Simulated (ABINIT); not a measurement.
# Zero-point renormalisation of the gap of AlN (scaled on purpose to 0.96 of the tabulated volume) by perturbation theory

How far do phonons shift the band edges of AlN (scaled on purpose to 0.96 of the tabulated volume), and how fast does the sum over wavevectors converge?

Program: ABINIT 10.8.3. Level of theory: DFT LDA, scalar-relativistic, plane waves, PseudoDojo norm-conserving pseudopotentials. Results are calculated unless marked as measured.

This is a report of a sequence of runs, with most program output left out.

## 1. Set-up

It takes space group Fm-3m (No. 225, cubic). The conventional cell has a = 4.014 Å, b = 4.014 Å, c = 4.014 Å, α = 90.00°, β = 90.00°, γ = 90.00°. Nearest to Al lie 6 N at 2.01 Å. Nearest to N lie 6 Al at 2.01 Å. Farther neighbours and most contacts between anions are not listed.

## 2. Ground state

The ground state, with its potential written out for the Sternheimer part of the self-energy.

gs.abi reads:

```
# ground state
tolvrs 1.0d-16
prtden 1
prtwf 1

# basis, mesh and filling
ecut 42.0
ngkpt 8 8 8
nshiftk 1
shiftk 0.0 0.0 0.0
istwfk *1
occopt 1
nband 4
nstep 100
diemac 9.0
prtebands 0
prtgsr 0

# cell and atoms
acell 5.363716467 5.363716467 5.363716467
rprim 
    -0.7071067812 0.0 0.7071067812
    0.0 0.7071067812 0.7071067812
    -0.7071067812 0.7071067812 0.0
ntypat 2
znucl 13 7
natom 2
typat 1 2
xred 
    0.5 0.5 0.5
    0.0 0.0 0.0
pp_dirpath "./pseudo"
pseudos "Al.upf, N.upf"

prtpot 1
```

Started as:

```
$ OMP_NUM_THREADS=1 mpirun -n 4 abinit gs.abi > gs.log
```

It took 2.6 s on 4 MPI ranks of Arm Neoverse V2, shared host; peak memory 0.07 GiB; 9.9 s of CPU time.

Numbers from this step:

```yaml
free_energy: -349.2997 eV
volume_per_atom: 8.085 Å³
pressure: -2.125 GPa
```

The run ends at a pressure of -2.12 GPa.

## 3. Phonons and first-order potentials

Phonons and first-order potentials on the 4×4×4 mesh, with the field response for the long-range dipole terms.

dfpt.abi reads:

```
ndtset 9

# common to the responses
getwfk_filepath "gso_WFK"
nqpt 1
kptopt 3
rfphon 1
rfatpol 1 2
rfdir 1 1 1
tolvrs 1.0d-08
prtpot 1
prtwf 0
prepgkk 0

# d/dk
qpt1 0.0 0.0 0.0
kptopt1 2
rfphon1 0
rfelfd1 2
iscf1 -3
tolvrs1 0.0
tolwfr1 1.0d-18
prtwf1 1
prtpot1 0

# zone centre: displacements and field
qpt2 0.0 0.0 0.0
kptopt2 2
rfelfd2 3
getddk2 1

# the other wavevectors
qpt3 0.25 0.0 0.0
qpt4 0.5 0.0 0.0
qpt5 0.25 0.25 0.0
qpt6 0.5 0.25 0.0
qpt7 -0.25 0.25 0.0
qpt8 0.5 0.5 0.0
qpt9 -0.25 0.5 0.25
getwfq_filepath3 "gso_WFK"
getwfq_filepath4 "gso_WFK"
getwfq_filepath5 "gso_WFK"
getwfq_filepath6 "gso_WFK"
getwfq_filepath7 "gso_WFK"
getwfq_filepath8 "gso_WFK"
getwfq_filepath9 "gso_WFK"

# basis, mesh and filling
ecut 42.0
ngkpt 8 8 8
nshiftk 1
shiftk 0.0 0.0 0.0
istwfk *1
occopt 1
nband 4
nstep 100
diemac 9.0
prtebands 0
prtgsr 0

# cell and atoms
acell 5.363716467 5.363716467 5.363716467
rprim 
    -0.7071067812 0.0 0.7071067812
    0.0 0.7071067812 0.7071067812
    -0.7071067812 0.7071067812 0.0
ntypat 2
znucl 13 7
natom 2
typat 1 2
xred 
    0.5 0.5 0.5
    0.0 0.0 0.0
pp_dirpath "./pseudo"
pseudos "Al.upf, N.upf"
```

Started as:

```
$ OMP_NUM_THREADS=1 mpirun -n 4 abinit dfpt.abi > dfpt.log
```

The job ended after 5.3 min (4 MPI ranks; peak memory 0.12 GiB).

ε∞:

```
5.01 0.00 0.00
0.00 5.01 0.00
0.00 0.00 5.01
```

The ε∞ is isotropic, 5.01.

## 4. Bands for the sum, k-mesh 4×4×4

The sum over wavevectors needs wavefunctions at k + q, with a few empty bands.

nscf4_14.abi reads:

```
# bands on the mesh of the sum
iscf -2
getden_filepath "gso_DEN"
tolwfr 1.0d-16
nbdbuf 4
prtwf 1

# basis, mesh and filling
ecut 42.0
ngkpt 4 4 4
nshiftk 1
shiftk 0.0 0.0 0.0
istwfk *1
occopt 1
nband 18
nstep 100
diemac 9.0
prtebands 0
prtgsr 0

# cell and atoms
acell 5.363716467 5.363716467 5.363716467
rprim 
    -0.7071067812 0.0 0.7071067812
    0.0 0.7071067812 0.7071067812
    -0.7071067812 0.7071067812 0.0
ntypat 2
znucl 13 7
natom 2
typat 1 2
xred 
    0.5 0.5 0.5
    0.0 0.0 0.0
pp_dirpath "./pseudo"
pseudos "Al.upf, N.upf"
```

Started as:

```
$ OMP_NUM_THREADS=1 mpirun -n 4 abinit nscf4_14.abi > nscf4_14.log
```

The job ended after 2.3 s (4 MPI ranks; peak memory 0.06 GiB).

This step gave:

| Quantity | Value |
| --- | --- |
| gap on the mesh of this run | 4.692 eV |

## 5. The electron–phonon self-energy, k-mesh 4×4×4, fine mesh 4×4×4

The Fan–Migdal and Debye–Waller terms at the band edges. High empty bands enter by the Sternheimer equation, and the divergence of polar coupling at the zone centre is integrated analytically.

eph_q4.abi reads:

```
# electron-phonon self-energy
optdriver 7
eph_task 4
getddb_filepath "merged_DDB"
getdvdb_filepath "merged_DVDB"
getwfk_filepath "nscf4_14o_WFK"
getpot_filepath "gso_POT"
ddb_ngqpt 4 4 4
eph_ngqpt_fine 4 4 4
eph_stern 1
eph_intmeth 1
zcut 0.01 eV
tmesh 0.0 100.0 9
gw_qprange 0
symsigma 1
eph_frohl_ntheta 12
nfreqsp 241
freqspmax 2.4 eV
prtphdos 0
mixprec 1
boxcutmin 1.1
tolwfr 1.0d-14

# basis, mesh and filling
ecut 42.0
ngkpt 4 4 4
nshiftk 1
shiftk 0.0 0.0 0.0
istwfk *1
occopt 1
nband 14
nstep 100
diemac 9.0
prtebands 0
prtgsr 0

# cell and atoms
acell 5.363716467 5.363716467 5.363716467
rprim 
    -0.7071067812 0.0 0.7071067812
    0.0 0.7071067812 0.7071067812
    -0.7071067812 0.7071067812 0.0
ntypat 2
znucl 13 7
natom 2
typat 1 2
xred 
    0.5 0.5 0.5
    0.0 0.0 0.0
pp_dirpath "./pseudo"
pseudos "Al.upf, N.upf"
```

mrgddb.in reads:

```
merged_DDB
merged
8
dfpto_DS2_DDB
dfpto_DS3_DDB
dfpto_DS4_DDB
dfpto_DS5_DDB
dfpto_DS6_DDB
dfpto_DS7_DDB
dfpto_DS8_DDB
dfpto_DS9_DDB
```

mrgdv.in reads:

```
merged_DVDB
merged
28
dfpto_DS2_POT1
dfpto_DS2_POT4
dfpto_DS3_POT1
dfpto_DS3_POT2
dfpto_DS3_POT4
dfpto_DS3_POT5
dfpto_DS4_POT1
dfpto_DS4_POT2
dfpto_DS4_POT4
dfpto_DS4_POT5
dfpto_DS5_POT1
dfpto_DS5_POT4
dfpto_DS6_POT1
dfpto_DS6_POT2
dfpto_DS6_POT3
dfpto_DS6_POT4
dfpto_DS6_POT5
dfpto_DS6_POT6
dfpto_DS7_POT1
dfpto_DS7_POT3
dfpto_DS7_POT4
dfpto_DS7_POT6
dfpto_DS8_POT1
dfpto_DS8_POT4
dfpto_DS9_POT1
dfpto_DS9_POT2
dfpto_DS9_POT4
dfpto_DS9_POT5
```

Started as:

```
$ OMP_NUM_THREADS=1 mpirun -n 4 abinit eph_q4.abi > eph_q4.log
```

The job ended after 3.3 s (4 MPI ranks; peak memory 0.08 GiB; 13 s of CPU time).

Bands 1 to 4 are filled. Self energy, by row:

```csv
T (K),k1,k2,k3,band,E_KS (eV),E_QP (eV),E_QP - E_KS (eV),Re Sigma(E_KS) (eV),Im Sigma(E_KS) (eV),Z,Fan-Migdal (eV),Debye-Waller (eV)
0,0,0,0,2,9.744,10.03,0.284,0.31,-0.001,0.917,-2.404,2.714
0,0,0,0,3,9.744,10.03,0.284,0.31,-0.001,0.917,-2.404,2.714
0,0,0,0,4,9.744,10.03,0.284,0.31,-0.001,0.917,-2.404,2.714
0,0,0,0,5,15.84,15.43,-0.41,-0.45,-0.001,0.912,-0.779,0.329
300,0,0,0,2,9.744,10.03,0.284,0.316,-0.001,0.901,-2.967,3.283
300,0,0,0,3,9.744,10.03,0.284,0.316,-0.001,0.901,-2.967,3.283
300,0,0,0,4,9.744,10.03,0.284,0.316,-0.001,0.901,-2.967,3.283
300,0,0,0,5,15.84,15.4,-0.434,-0.483,-0.001,0.898,-0.892,0.409
600,0,0,0,2,9.744,10.03,0.29,0.339,-0.002,0.856,-4.666,5.005
600,0,0,0,3,9.744,10.03,0.29,0.339,-0.002,0.856,-4.666,5.005
600,0,0,0,4,9.744,10.03,0.29,0.339,-0.002,0.856,-4.666,5.005
600,0,0,0,5,15.84,15.34,-0.5,-0.596,-0.002,0.839,-1.23,0.634
0,0.5,0.5,0,3,6.88,7.097,0.217,0.237,-0.001,0.915,-1.603,1.84
0,0.5,0.5,0,4,6.88,7.097,0.217,0.237,-0.001,0.915,-1.603,1.84
0,0.5,0.5,0,5,14.44,14.13,-0.304,-0.311,0,0.976,-0.432,0.121
300,0.5,0.5,0,3,6.88,7.091,0.211,0.234,-0.001,0.901,-1.994,2.228
300,0.5,0.5,0,4,6.88,7.091,0.211,0.234,-0.001,0.901,-1.994,2.228
300,0.5,0.5,0,5,14.44,14.12,-0.313,-0.323,0,0.971,-0.497,0.175
600,0.5,0.5,0,3,6.88,7.075,0.195,0.226,-0.002,0.862,-3.174,3.4
600,0.5,0.5,0,4,6.88,7.075,0.195,0.226,-0.002,0.862,-3.174,3.4
600,0.5,0.5,0,5,14.44,14.09,-0.341,-0.357,0,0.956,-0.653,0.296
```

Non-adiabatic Allen-Heine-Cardona theory, fixed cell. Table of shift of the fundamental gap, on the mass shell by temperature:

| temperature (K) | shift of the fundamental gap, on the mass shell (meV) |
| --- | --- |
| 0 | -621 |
| 100 | -622 |
| 200 | -627 |
| 300 | -639 |
| 400 | -655 |
| 500 | -674 |
| 600 | -696 |
| 700 | -719 |
| 800 | -743 |

## 6. The electron–phonon self-energy, k-mesh 8×8×8, fine mesh 8×8×8

A denser mesh for the sum, with the potentials interpolated from the coarse one.

eph_q8.abi, as its differences from eph_q4.abi of step 5:

```diff
@@ -5,6 +5,6 @@
 getdvdb_filepath "merged_DVDB"
-getwfk_filepath "nscf4_14o_WFK"
+getwfk_filepath "nscf8_14o_WFK"
 getpot_filepath "gso_POT"
 ddb_ngqpt 4 4 4
-eph_ngqpt_fine 4 4 4
+eph_ngqpt_fine 8 8 8
 eph_stern 1
@@ -25,3 +25,3 @@
 ecut 42.0
-ngkpt 4 4 4
+ngkpt 8 8 8
 nshiftk 1
```

Started as:

```
$ OMP_NUM_THREADS=1 mpirun -n 4 abinit eph_q8.abi > eph_q8.log
```

It took 6.7 s on 4 MPI ranks; peak memory 0.08 GiB.

Bands 1 to 4 are filled; E_QP and Z are left blank where the level sits near a pole and the linearised equation fails. Self energy, by row:

```
T (K)   k1   k2  k3  band  E_KS (eV)  E_QP (eV)  E_QP - E_KS (eV)  Re Sigma(E_KS) (eV)  Im Sigma(E_KS) (eV)      Z  Fan-Migdal (eV)  Debye-Waller (eV)
    0    0    0   0     2      9.744      9.925             0.181                0.218               -0.002   0.83            -2.54              2.758
    0    0    0   0     3      9.744      9.925             0.181                0.218               -0.002   0.83            -2.54              2.758
    0    0    0   0     4      9.744      9.925             0.181                0.218               -0.002   0.83            -2.54              2.758
    0    0    0   0     5      15.84      15.53            -0.303               -0.345               -0.001  0.876            -0.68              0.335
  300    0    0   0     2      9.744      9.925             0.181                0.228               -0.003  0.792           -3.212               3.44
  300    0    0   0     3      9.744      9.925             0.181                0.228               -0.003  0.792           -3.212               3.44
  300    0    0   0     4      9.744      9.925             0.181                0.228               -0.003  0.792           -3.212               3.44
  300    0    0   0     5      15.84      15.52            -0.314               -0.381               -0.004  0.822           -0.811              0.429
  600    0    0   0     2      9.744      9.923             0.179                0.273               -0.005  0.656           -5.039              5.312
  600    0    0   0     3      9.744      9.923             0.179                0.273               -0.005  0.656           -5.039              5.312
  600    0    0   0     4      9.744      9.923             0.179                0.273               -0.005  0.656           -5.039              5.312
  600    0    0   0     5      15.84       15.5            -0.335               -0.496               -0.014  0.675            -1.17              0.674
    0  0.5  0.5   0     3       6.88          -                 -               -0.063                 -0.1      -           -1.933               1.87
    0  0.5  0.5   0     4       6.88          -                 -               -0.063                 -0.1      -           -1.933               1.87
    0  0.5  0.5   0     5      14.44      14.24              -0.2               -0.209                    0  0.955           -0.333              0.124
  300  0.5  0.5   0     3       6.88          -                 -               -0.074               -0.107      -           -2.409              2.335
  300  0.5  0.5   0     4       6.88          -                 -               -0.074               -0.107      -           -2.409              2.335
  300  0.5  0.5   0     5      14.44      14.22            -0.212               -0.224               -0.001  0.949           -0.408              0.185
  600  0.5  0.5   0     3       6.88          -                 -               -0.111               -0.132      -            -3.72              3.609
  600  0.5  0.5   0     4       6.88          -                 -               -0.111               -0.132      -            -3.72              3.609
  600  0.5  0.5   0     5      14.44      14.19            -0.249               -0.269               -0.001  0.927           -0.584              0.316
```

Non-adiabatic Allen-Heine-Cardona theory, fixed cell. The shift of the fundamental gap, on the mass shell by temperature:

| temperature (K) | shift of the fundamental gap, on the mass shell (meV) |
| --- | --- |
| 0 | -427 |
| 100 | -428 |
| 200 | -435 |
| 300 | -452 |
| 400 | -476 |
| 500 | -507 |
| 600 | -542 |
| 700 | -578 |
| 800 | -618 |

On the mass shell the zero-point shift moves by +194 meV from the mesh before.

## 7. The electron–phonon self-energy, k-mesh 16×16×16, fine mesh 16×16×16

eph_q16.abi, as its differences from eph_q8.abi of step 6:

```diff
@@ -5,6 +5,6 @@
 getdvdb_filepath "merged_DVDB"
-getwfk_filepath "nscf8_14o_WFK"
+getwfk_filepath "nscf16_14o_WFK"
 getpot_filepath "gso_POT"
 ddb_ngqpt 4 4 4
-eph_ngqpt_fine 8 8 8
+eph_ngqpt_fine 16 16 16
 eph_stern 1
@@ -25,3 +25,3 @@
 ecut 42.0
-ngkpt 8 8 8
+ngkpt 16 16 16
 nshiftk 1
```

Started as:

```
$ OMP_NUM_THREADS=1 mpirun -n 4 abinit eph_q16.abi > eph_q16.log
```

It took 26 s on 4 MPI ranks; peak memory 0.1 GiB.

Bands 1 to 4 are filled; E_QP and Z are left blank where the level sits near a pole and the linearised equation fails. Self energy, by row:

| T (K) | k1 | k2 | k3 | band | E_KS (eV) | E_QP (eV) | E_QP - E_KS (eV) | Re Sigma(E_KS) (eV) | Im Sigma(E_KS) (eV) | Z | Fan-Migdal (eV) | Debye-Waller (eV) |
| --- | --- | --- | --- | --- | --- | --- | --- | --- | --- | --- | --- | --- |
| 0 | 0 | 0 | 0 | 2 | 9.744 | 9.879 | 0.135 | 0.191 | -0.004 | 0.708 | -2.582 | 2.772 |
| 0 | 0 | 0 | 0 | 3 | 9.744 | 9.879 | 0.135 | 0.191 | -0.004 | 0.708 | -2.582 | 2.772 |
| 0 | 0 | 0 | 0 | 4 | 9.744 | 9.879 | 0.135 | 0.191 | -0.004 | 0.708 | -2.582 | 2.772 |
| 0 | 0 | 0 | 0 | 5 | 15.84 | 15.55 | -0.289 | -0.289 | -0.016 | 1 | -0.626 | 0.337 |
| 300 | 0 | 0 | 0 | 2 | 9.744 | 9.874 | 0.13 | 0.202 | -0.006 | 0.643 | -3.331 | 3.533 |
| 300 | 0 | 0 | 0 | 3 | 9.744 | 9.874 | 0.13 | 0.202 | -0.006 | 0.643 | -3.331 | 3.533 |
| 300 | 0 | 0 | 0 | 4 | 9.744 | 9.874 | 0.13 | 0.202 | -0.006 | 0.643 | -3.331 | 3.533 |
| 300 | 0 | 0 | 0 | 5 | 15.84 | 15.52 | -0.314 | -0.326 | -0.018 | 0.965 | -0.767 | 0.441 |
| 600 | 0 | 0 | 0 | 2 | 9.744 | - | - | 0.244 | -0.012 | - | -5.254 | 5.497 |
| 600 | 0 | 0 | 0 | 3 | 9.744 | - | - | 0.244 | -0.012 | - | -5.254 | 5.497 |
| 600 | 0 | 0 | 0 | 4 | 9.744 | - | - | 0.244 | -0.012 | - | -5.254 | 5.497 |
| 600 | 0 | 0 | 0 | 5 | 15.84 | 15.44 | -0.392 | -0.451 | -0.024 | 0.87 | -1.148 | 0.697 |
| 0 | 0.5 | 0.5 | 0 | 3 | 6.88 | - | - | 0.137 | -0.128 | - | -1.743 | 1.879 |
| 0 | 0.5 | 0.5 | 0 | 4 | 6.88 | - | - | 0.137 | -0.128 | - | -1.743 | 1.879 |
| 0 | 0.5 | 0.5 | 0 | 5 | 14.44 | 14.28 | -0.152 | -0.17 | -0.001 | 0.897 | -0.295 | 0.125 |
| 300 | 0.5 | 0.5 | 0 | 3 | 6.88 | - | - | 0.134 | -0.143 | - | -2.264 | 2.398 |
| 300 | 0.5 | 0.5 | 0 | 4 | 6.88 | - | - | 0.134 | -0.143 | - | -2.264 | 2.398 |
| 300 | 0.5 | 0.5 | 0 | 5 | 14.44 | 14.27 | -0.165 | -0.186 | -0.001 | 0.883 | -0.376 | 0.19 |
| 600 | 0.5 | 0.5 | 0 | 3 | 6.88 | - | - | 0.137 | -0.203 | - | -3.597 | 3.735 |
| 600 | 0.5 | 0.5 | 0 | 4 | 6.88 | - | - | 0.137 | -0.203 | - | -3.597 | 3.735 |
| 600 | 0.5 | 0.5 | 0 | 5 | 14.44 | 14.24 | -0.197 | -0.243 | -0.002 | 0.812 | -0.569 | 0.326 |

Non-adiabatic Allen-Heine-Cardona theory, fixed cell. Table of shift of the fundamental gap, on the mass shell by temperature:

```
temperature (K)  shift of the fundamental gap, on the mass shell (meV)
              0                                                   -361
            100                                                   -362
            200                                                   -370
            300                                                   -388
            400                                                   -415
            500                                                   -448
            600                                                   -487
            700                                                   -527
            800                                                   -570
```

On the mass shell the zero-point shift moves by +66 meV from the mesh before.

## 8. Bands for the sum, k-mesh 24×24×24

The geometry of step 4 again, with the k-mesh changed.

nscf24_14.abi, as its differences from nscf4_14.abi of step 4:

```diff
@@ -9,3 +9,3 @@
 ecut 42.0
-ngkpt 4 4 4
+ngkpt 24 24 24
 nshiftk 1
```

The mesh is denser.

Started as:

```
$ OMP_NUM_THREADS=1 mpirun -n 4 abinit nscf24_14.abi > nscf24_14.log
```

It took 35 s on 4 MPI ranks; peak memory 0.11 GiB; 2.3 min of CPU time.

## 9. Self-energy, k-mesh 24×24×24, fine mesh 24×24×24

eph_q24.abi, as its differences from eph_q16.abi of step 7:

```diff
@@ -5,6 +5,6 @@
 getdvdb_filepath "merged_DVDB"
-getwfk_filepath "nscf16_14o_WFK"
+getwfk_filepath "nscf24_14o_WFK"
 getpot_filepath "gso_POT"
 ddb_ngqpt 4 4 4
-eph_ngqpt_fine 16 16 16
+eph_ngqpt_fine 24 24 24
 eph_stern 1
@@ -25,3 +25,3 @@
 ecut 42.0
-ngkpt 16 16 16
+ngkpt 24 24 24
 nshiftk 1
```

Started as:

```
$ OMP_NUM_THREADS=1 mpirun -n 4 abinit eph_q24.abi > eph_q24.log
```

Wall time 71 s (4 MPI ranks); peak memory 0.15 GiB.

Bands 1 to 4 are filled; E_QP and Z are left blank where the level sits near a pole and the linearised equation fails. Self energy, by row:

```csv
T (K),k1,k2,k3,band,E_KS (eV),E_QP (eV),E_QP - E_KS (eV),Re Sigma(E_KS) (eV),Im Sigma(E_KS) (eV),Z,Fan-Migdal (eV),Debye-Waller (eV)
0,0,0,0,2,9.744,9.866,0.122,0.187,-0.005,0.653,-2.588,2.775
0,0,0,0,3,9.744,9.866,0.122,0.187,-0.005,0.653,-2.588,2.775
0,0,0,0,4,9.744,9.866,0.122,0.187,-0.005,0.653,-2.588,2.775
0,0,0,0,5,15.84,-,-,-0.294,-0.018,-,-0.631,0.337
300,0,0,0,2,9.744,9.869,0.125,0.198,-0.01,0.633,-3.366,3.565
300,0,0,0,3,9.744,9.869,0.125,0.198,-0.01,0.633,-3.366,3.565
300,0,0,0,4,9.744,9.869,0.125,0.198,-0.01,0.633,-3.366,3.565
300,0,0,0,5,15.84,-,-,-0.336,-0.022,-,-0.781,0.445
600,0,0,0,2,9.744,9.901,0.157,0.236,-0.033,0.665,-5.324,5.56
600,0,0,0,3,9.744,9.901,0.157,0.236,-0.033,0.665,-5.324,5.56
600,0,0,0,4,9.744,9.901,0.157,0.236,-0.033,0.665,-5.324,5.56
600,0,0,0,5,15.84,15.33,-0.506,-0.492,-0.046,1.029,-1.197,0.705
0,0.5,0.5,0,3,6.88,6.968,0.088,0.125,-0.164,0.702,-1.756,1.881
0,0.5,0.5,0,4,6.88,6.968,0.088,0.125,-0.164,0.702,-1.756,1.881
0,0.5,0.5,0,5,14.44,14.3,-0.137,-0.164,-0.002,0.84,-0.288,0.125
300,0.5,0.5,0,3,6.88,6.961,0.081,0.119,-0.186,0.681,-2.301,2.42
300,0.5,0.5,0,4,6.88,6.961,0.081,0.119,-0.186,0.681,-2.301,2.42
300,0.5,0.5,0,5,14.44,-,-,-0.18,-0.009,-,-0.371,0.192
600,0.5,0.5,0,3,6.88,-,-,0.113,-0.256,-,-3.664,3.777
600,0.5,0.5,0,4,6.88,-,-,0.113,-0.256,-,-3.664,3.777
600,0.5,0.5,0,5,14.44,-,-,-0.233,-0.066,-,-0.563,0.33
```

Non-adiabatic Allen-Heine-Cardona theory, fixed cell. Table of shift of the fundamental gap, on the mass shell by temperature:

```csv
temperature (K),"shift of the fundamental gap, on the mass shell (meV)"
0,-351
100,-352
200,-361
300,-378
400,-403
500,-434
600,-469
700,-507
800,-545
```

On the mass shell the zero-point shift moves by +10 meV from the mesh before.

(Continued in part 2 of 2.)

[Launcher and loader lines and one remark on files are left out of these logs.]

[Logs are printed without paths, hosts, clocks, repeated set-up lines and the standing remarks that a program may print on its own settings, such as how far it seeks lower states.]

[Hosts, paths, dates, database ids (printed as entryN), source tags and the programs' standing remarks are cut or masked in the printed files.]
